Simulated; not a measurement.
# As_Si in Si3N4 (P6_3/m), charge +1, part 2 of 2

Wanted: the geometry of As_Si at charge +1 in Si3N4 (P6_3/m), and the states that it brings. We take a cell of 126 host atoms with 1 Si taken out and 1 As put in.

Plane-wave PAW DFT, PBEsol; relaxation and single points of a defect supercell at fixed charge in a uniform background.

So far: Set-up; Geometry, PBEsol.

**2. Geometry, PBEsol (continued)**

Level of this step: plane-wave PAW DFT, PBEsol; relaxation of all atoms of a defect supercell at fixed charge in a uniform background; PAW set soft_1.

Step by step:

| step | energy less that of the first step (eV) | largest force component (eV/Å) |
| --- | --- | --- |
| 1 | 0.0000 | 3.4465 |
| 2 | -3.2836 | 1.8980 |
| 3 | -5.1499 | 0.2149 |
| 4 | -5.1558 | 0.0723 |
| 5 | -5.1567 | 0.0161 |

The atoms that moved most (Å, from the sites as typed, ahead of the random displacement, the mean shift of all atoms taken out):

| atom | dx | dy | dz | length |
| --- | --- | --- | --- | --- |
| Si89 | -0.001 | 0.063 | 0.004 | 0.063 |
| Si47 | -0.001 | 0.062 | -0.004 | 0.063 |
| Si52 | 0.002 | -0.055 | 0.000 | 0.055 |
| Si56 | 0.050 | 0.016 | 0.000 | 0.053 |
| N62 | 0.041 | -0.031 | 0.000 | 0.052 |
| N71 | -0.012 | 0.030 | -0.035 | 0.048 |
| N113 | -0.011 | 0.030 | 0.035 | 0.048 |
| Si49 | -0.022 | -0.018 | -0.027 | 0.040 |

The largest force component ends at 0.0161 eV/Å, within the tolerance of 0.02 eV/Å. The energy fell by 5.16 eV, counted from the randomly displaced start.

Neighbours of As44 at the end:

| atom | distance (Å) |
| --- | --- |
| N62 | 1.778 |
| N113 | 1.783 |
| N71 | 1.783 |
| N67 | 1.785 |
| Si86 | 2.940 |
| Si2 | 2.940 |
| Si56 | 3.037 |
| N83 | 3.046 |
| Si52 | 3.054 |

**3. Single point**

The relaxed structure is kept and the sampling changed to a 2×2×2 shifted mesh. This run also reports how far each state near the gap is spread.

The sampling is now a 2×2×2 shifted mesh.

Contents of qp1.point/input.yaml:

```yaml
crystal:
  checkpoint: "../qp1.relax.run"
  host: checkpoint
total_charge: 1
basis:
  ecutwfc: 420
  xc_grid: 2
hamiltonian:
  xc: pbesol
  pseudopotentials: { kind: paw, paw: { folder: soft_1 }, xc_functional: pbe }
kpoints:
  mp_grid: { grid: [2, 2, 2], shift: [0.5, 0.5, 0.5] }
scf:
  occupations: { method: fermi_dirac, width: 0.01 }
  max_iter: 80
output:
  forces: true
  eigenvalues: true
  charged_corrections:
    epsilon: [4.29, 4.29, 4.37]
    static_epsilon: [8.29, 8.29, 8.25]
    defect_position: [0.352834, 0.473222, 0.583333]
  eigenstates: { localisation: true }
  populations: true
  band_densities: [{ bands: [v1, v1] }, { bands: [c1, c1] }]
  write_density: true
  write_potential: true
  volumetric_format: npy
checkpoint:
  read: "../qp1.relax.run"
  write: "../qp1.point.run"
  compress: false
  write_wavefunctions: false
  write_every: 100000
```

On the command line:

```sh
$ dft run input.yaml --threads 4 --pin off --max-ram 15073MiB --backend cpu --events-out ev --progress --plain --runs-dir out
```

Numbers of over 12 decimals in the logs are rounded to 6 here.

The log of the run:

```text
[...]
crystal.checkpoint: the structure is that of <dir>, a `relax` run, at its step 5: its result, under pbesol at a charge of 1 e; 126 atoms read, 0 with a starting moment; crystal.structure_sha256 for this input is
[...]
Crystal: 126 atoms, lattice volume = 1318.628 Å³
Basis set: ecut = 420 eV, 25805 PW (Γ), exchange–correlation on 180×180×120 points (8 copies of the dense FFT grid, shifted against one another)
Bands: 419, of which v1, the nominal top of the filled ones, is band 293 counted from 1 (292 counted from 0)
Symmetry: 1 space group operations
[...]
k-points: 4 of 8 (time reversal used)
[...]
Stability of the state it starts from, as read at its close in the unpolarized treatment: not read negative (Ritz values of 1 − χ₀K, real part plus size of imaginary part, from 1.1 to 1.6, by its mixing steps under no symmetry)
[...]
iter 1 solved again at ethr=3.69e-8 eV; its pass at ethr=3.10e-3 eV (dr2=2.16e-4 eV) is discarded
[...]
SCF iter   4: F=-65160.879923 eV  HF=-65160.879923 eV  |F-HF|=2.12e-8  |Δ(HF+E_count)|=   4.87e-8  Δρ=1.05e-6  dr2=2.37e-8  ethr=1.71e-11  ⟨swp⟩=14.8  Hψ=11558  notcnv=0
SCF 1 converged in 4 iterations: F = -65160.879923 eV  dr2 = 2.37e-8
[...]
SCF converged after 4 iterations
Free energy (F): -65160.879923 eV
[...]
Internal energy: -65160.879923 eV  (E = F + TS)
E sigma→0 (E₀):  -65160.879923 eV
Fermi energy:    9.809172 eV
[...]
--- Forces (eV/Å), atoms counted from 1 ---
  atom   1  Si    -0.00177894     0.00804086    -0.00007748
  atom   2  Si     0.00376353    -0.00070855     0.00383814
  [... 41 atoms left out ...]
  atom  44  As     0.00758612     0.01583127    -0.00035795
  [... 7 atoms left out ...]
  atom  52  Si     0.00182307    -0.00798538     0.00045383
  [... 3 atoms left out ...]
  atom  56  Si     0.00391138    -0.00812886    -0.00066839
  [... 5 atoms left out ...]
  atom  62  N     -0.00078721    -0.00275753    -0.00046463
  [... 4 atoms left out ...]
  atom  67  N     -0.00499197     0.00517132    -0.00011930
  [... 3 atoms left out ...]
  atom  71  N     -0.00124190     0.00360885    -0.00836692
  [... 11 atoms left out ...]
  atom  83  N      0.00424912     0.00630861    -0.00029782
  [... 2 atoms left out ...]
  atom  86  Si     0.00455197    -0.00040019    -0.00236975
  [... 26 atoms left out ...]
  atom 113  N     -0.00345003     0.00370365     0.00846829
  [... 13 atoms left out ...]
  max |Σ_I F_I| component: 1.14e-5 eV/Å
[...]
F Makov-Payne    = n/a  (the rows are of the electrons' constant alone; dft place-levels tells what screens the charge)
[...]
--- Band table (eV) ---
[...]
[... further k-points left out ...]
--- Löwdin populations: 126 sites ---
  site symbol       q [e]
     0     Si      2.6387
     1     Si      2.6469
  [... 41 atoms left out ...]
    43     As     13.3789
  [... 7 atoms left out ...]
    51     Si      2.6444
  [... 3 atoms left out ...]
    55     Si      2.6441
  [... 5 atoms left out ...]
    61      N      5.8575
  [... 4 atoms left out ...]
    66      N      5.8618
  [... 3 atoms left out ...]
    70      N      5.8479
  [... 11 atoms left out ...]
    82      N      5.9044
  [... 2 atoms left out ...]
    85     Si      2.6470
  [... 26 atoms left out ...]
   112      N      5.8479
  [... 13 atoms left out ...]
  spilling = 0.013774 (of n_electrons = 586.000000)
--- Band densities, each state counted as filled ---
  window                                       electrons  max residual (eV)  cut levels
  bands: [v1, v1]                               2.000000             1.9e-9           0
  bands: [c1, c1]                               2.000000             7.8e-5           0
```

Wall time 3.6 min (4 threads of Arm Neoverse V1, shared host); peak memory 9 GiB.

Reading the cycles: dr2 is the Hartree energy of the density residual (eV), the measure of convergence; HF is the Harris–Foulkes estimate of the energy, which meets the free energy F at convergence.

Under PBEsol at a 2×2×2 shifted mesh the largest force component on this structure is 0.02 eV/Å.

From eigenstates.tsv, first k-point; energies on the run's zero. The participation number counts the atoms that a state is spread over, of 126; bands count from 0.

| spin | band | energy (eV) | occupation | participation | largest share on | share |
| --- | --- | --- | --- | --- | --- | --- |
| both | 287 | 7.673 | 2.00 | 21.6 | N22 | 0.08 |
| both | 288 | 7.731 | 2.00 | 59.3 | N124 | 0.03 |
| both | 289 | 7.796 | 2.00 | 29.3 | N24 | 0.08 |
| both | 290 | 7.894 | 2.00 | 26.9 | N19 | 0.08 |
| both | 291 | 7.922 | 2.00 | 72.5 | N21 | 0.02 |
| both | 292 | 7.987 | 2.00 | 42.0 | N63 | 0.05 |
| both | 293 | 11.543 | 0.00 | 9.8 | As44 | 0.23 |
| both | 294 | 12.499 | 0.00 | 33.1 | As44 | 0.12 |
| both | 295 | 12.567 | 0.00 | 18.0 | As44 | 0.18 |
| both | 296 | 12.785 | 0.00 | 96.5 | Si52 | 0.02 |
| both | 297 | 12.872 | 0.00 | 98.7 | As44 | 0.03 |

Under PBEsol at the first k-point of a 2×2×2 shifted mesh, the highest filled state is spread over 42 of 126 atoms, and the lowest empty one, 3.56 eV above it, is spread over 10 of 126 atoms.

Löwdin populations of the atoms near the centre, and their excess over far atoms of the same element, which can also hold differences between inequivalent host sites (the log counts sites from 0):

| atom | distance from the centre (Å) | electrons | excess |
| --- | --- | --- | --- |
| As44 | 0.01 | 13.379 | - |
| N67 | 1.77 | 5.862 | -0.039 |
| N71 | 1.78 | 5.848 | -0.053 |
| N62 | 1.78 | 5.857 | -0.043 |
| N113 | 1.79 | 5.848 | -0.053 |
| Si2 | 2.94 | 2.647 | 0.008 |
| Si86 | 2.94 | 2.647 | 0.008 |
| Si56 | 3.05 | 2.644 | 0.005 |

Smooth density of the highest filled band in the ab plane at fractional z = 0.583, through the centre, with atoms of Si and As and N within 0.45 Å of it.

Values in units of 1e-2 Å⁻³, 13 rows by 16 columns, each cell a mean:
```
0.0 0.0 0.0 0.0 0.0 0.0 0.0 0.0 0.0 0.1 0.7 0.1 0.0 0.0 0.0 0.0
0.0 0.0 0.0 0.0 0.1 0.0 0.0 0.0 0.0 0.0 0.0 0.0 0.0 0.0 0.2 0.1
0.0 0.0 0.0 0.6 0.6 0.0 0.0 0.0 0.1 0.3 0.0 0.0 0.0 0.2 0.7 0.1
0.3 0.0 0.0 0.2 0.2 0.0 0.0 0.1 0.3 0.2 0.0 0.0 0.0 0.3 0.1 0.1
1.0 0.0 0.0 0.0 0.0 0.0 0.0 0.0 0.0 0.0 0.0 0.0 0.0 0.0 0.0 0.6
0.0 0.0 0.0 0.0 0.0 0.0 0.0 0.0 0.0 0.0 0.0 0.0 0.0 0.0 0.0 0.0
0.0 0.0 0.0 0.2 0.1 0.0 0.0 0.0 0.1 0.1 0.0 0.0 0.0 0.0 0.1 0.1
0.0 0.0 0.1 0.2 0.0 0.0 0.0 0.0 0.1 0.2 0.0 0.0 0.0 0.6 0.4 0.1
0.0 0.0 0.0 0.0 0.0 0.2 0.0 0.0 0.0 0.0 0.0 0.0 0.0 0.1 0.0 0.0
0.0 0.0 0.0 0.0 0.0 0.0 0.0 0.0 0.0 0.0 0.0 0.0 0.0 0.0 0.0 0.0
0.0 0.0 0.0 0.0 0.0 0.0 0.0 0.0 0.2 0.5 0.1 0.0 0.0 0.0 0.2 0.0
0.0 0.0 0.2 0.4 0.2 0.0 0.0 0.0 0.7 0.2 0.0 0.0 0.0 0.1 0.5 0.2
0.0 0.0 0.2 0.1 0.0 0.1 0.0 0.1 0.1 0.0 1.1 0.5 0.0 0.0 0.1 0.0
```
Columns run along a (13.2 Å), rows up along b (13.2 Å). Atoms in or near the plane, at fractional coordinates: Si at (0.02, 0.81), As at (0.35, 0.47), Si at (0.69, 0.14), Si at (0.19, 0.21), Si at (0.53, 0.88), Si at (0.86, 0.55), Si at (0.12, 0.65), Si at (0.46, 0.31), Si at (0.79, 0.98), N at (0.00, 0.67), N at (0.33, 0.33), N at (0.67, 0.00), N at (0.21, 0.45), N at (0.55, 0.12) and more.

Smooth density of the lowest empty band in the ab plane at fractional z = 0.583, through the centre, with atoms of Si and As and N within 0.45 Å of it.

Ten even steps from '0' (-0.11 Å⁻³) to '9' (0.30 Å⁻³), each cell a mean:
```
2222222222222222222222222222222222222
2222222222222222222222222222222222222
2222222222222222222222222222222222222
2222222222222222222222222222222222222
2222222222222222222222222222222222222
2222222222222222222222222222222222222
2222222222222222222222222222222222222
2222222222222222222222222222222222222
2222222222222222222222222222222222222
2222222222222333322222222222222222222
2222222222223565432222222222222222222
2222333234336678533222222222222222222
2233333377343057432222222222222222222
2233343353344443322222222222222222222
2233332222333432222222222222222222222
2222222222359732222222222222222222222
2222222222334332222222222222222222222
2222222222333333222222222222222222222
2222222223333332222222222222222222222
2222222222222222222222222222222222222
2222222233222222222222222222222222222
2222222333222222222222222222222222222
2222222222222222222222222222222222222
2222222222222222222222222222222222222
```
Columns run along a (13.2 Å), rows up along b (13.2 Å). Atoms in or near the plane, at fractional coordinates: Si at (0.02, 0.81), As at (0.35, 0.47), Si at (0.69, 0.14), Si at (0.19, 0.21), Si at (0.53, 0.88), Si at (0.86, 0.55), Si at (0.12, 0.65), Si at (0.46, 0.31), Si at (0.79, 0.98), N at (0.00, 0.67), N at (0.33, 0.33), N at (0.67, 0.00), N at (0.21, 0.45), N at (0.55, 0.12) and more.

Electrostatic potential energy in the ab plane at fractional z = 0.583, through the centre, with atoms of Si and As and N within 0.45 Å of it. With pseudopotentials it is smooth inside the atoms' cores, unlike the true potential.

Ten even steps from '0' (-38 eV) to '9' (14 eV), each cell a mean:
```
9999999999999999999877621362462589999
9999999999999999986323677863236899999
8767899999999999852542689987789999999
3224899997678999732336899999999976686
5526899720179999865544799999988400352
3368998401599999996101799999987213652
4578755668999999995236999999999889876
0154332689999999998889999999999999861
2543633799999999999999999999999987740
8742358999999999899999999999997432477
9877889999998766789999998899873462589
9999999866866775689997578999852335899
9999885101569985799830059999875543699
9999872025567657898511489999998300599
9999997788764468865568999999997225899
9999999999730046332379999999999888999
9999999887511352552589999999999999999
9999985334667852246899999999999999999
8999843533899887789999999866789999999
9998623347999999999876785322689998668
9998755434899999987300543643799961038
9999984003899999985114632347899720279
9999983137999999998789875458865667899
9999998889999999999999850026332379999
```
Columns run along a (13.2 Å; values clipped at the 3rd and 97th percentile), rows up along b (13.2 Å). Atoms in or near the plane, at fractional coordinates: Si at (0.02, 0.81), As at (0.35, 0.47), Si at (0.69, 0.14), Si at (0.19, 0.21), Si at (0.53, 0.88), Si at (0.86, 0.55), Si at (0.12, 0.65), Si at (0.46, 0.31), Si at (0.79, 0.98), N at (0.00, 0.67), N at (0.33, 0.33), N at (0.67, 0.00), N at (0.21, 0.45), N at (0.55, 0.12) and more.

From the caveats of place-levels on the PBEsol run of this state at a 2×2×2 shifted mesh, each cut to its opening words:

- charge +1: it parts from the run at its places by a charge that spreads by about 1.7 Å along one vector (1.5 Å or more is wide), by its potential at epsilon [4.29, 4.29, [...]

**4. Results**

| Item | Value |
| --- | --- |
| charge | +1 |
| total moment | none, the run has no spin polarisation |
| energy gained in the first finished relaxation of this state as set up | 5.16 eV, from the randomly displaced start |
| largest displacement from the ideal sites | 0.06 Å |
| neighbours of As44 | N 1.78, N 1.78, N 1.78, N 1.79, Si 2.94, Si 2.94 Å |
| move of As44 off its site | 0.01 Å |
| highest filled state at the first k-point | spread over 42 of 126 atoms |
| lowest empty state at the first k-point | 3.56 eV above it, spread over 10 of 126 atoms |

At charge +1 the cell relaxes by 5.16 eV from its start (a figure that depends in part on that start) in its first finished relaxation; after the last one (PBEsol) atoms stand up to 0.06 Å from the ideal sites; at the first k-point the highest filled state is spread over 42 of 126 atoms and the lowest empty one lies 3.56 eV above it. place-levels (PBEsol) holds charge +1 at 0 μB, and puts (+1/0) at 2.66 eV (no change of the lowest state) above the valence top, with a gap of 4.19 eV. The energy fell by 5.157 eV from the randomly displaced start; against the sites as typed, Si89 ends farthest off, by 0.06 Å, once the mean shift is taken out. Against a neutral run at the same places, place-levels reads the difference in charge as wide (1.69 Å where it is widest against the cell, wide from 1.51 Å); the carrier so read can be that of either run. Keep in mind: the images are only 8.7 Å apart; PBEsol makes the gap too small and tends to spread out bound carriers.

[Logs are printed without paths, hosts, clocks, repeated set-up lines and the standing remarks that a program may print on its own settings, such as how far it seeks lower states.]

[Hosts, paths, dates, database ids (printed as entryN), source tags and the programs' standing remarks are cut or masked in the printed files.]

[A defect's name tells the site on which it was built; relaxed atoms can leave that site.]

[For some hosts the program warned that the k-mesh of the response run may be too coarse for force constants and the static dielectric constant; such warnings are not shown here.]
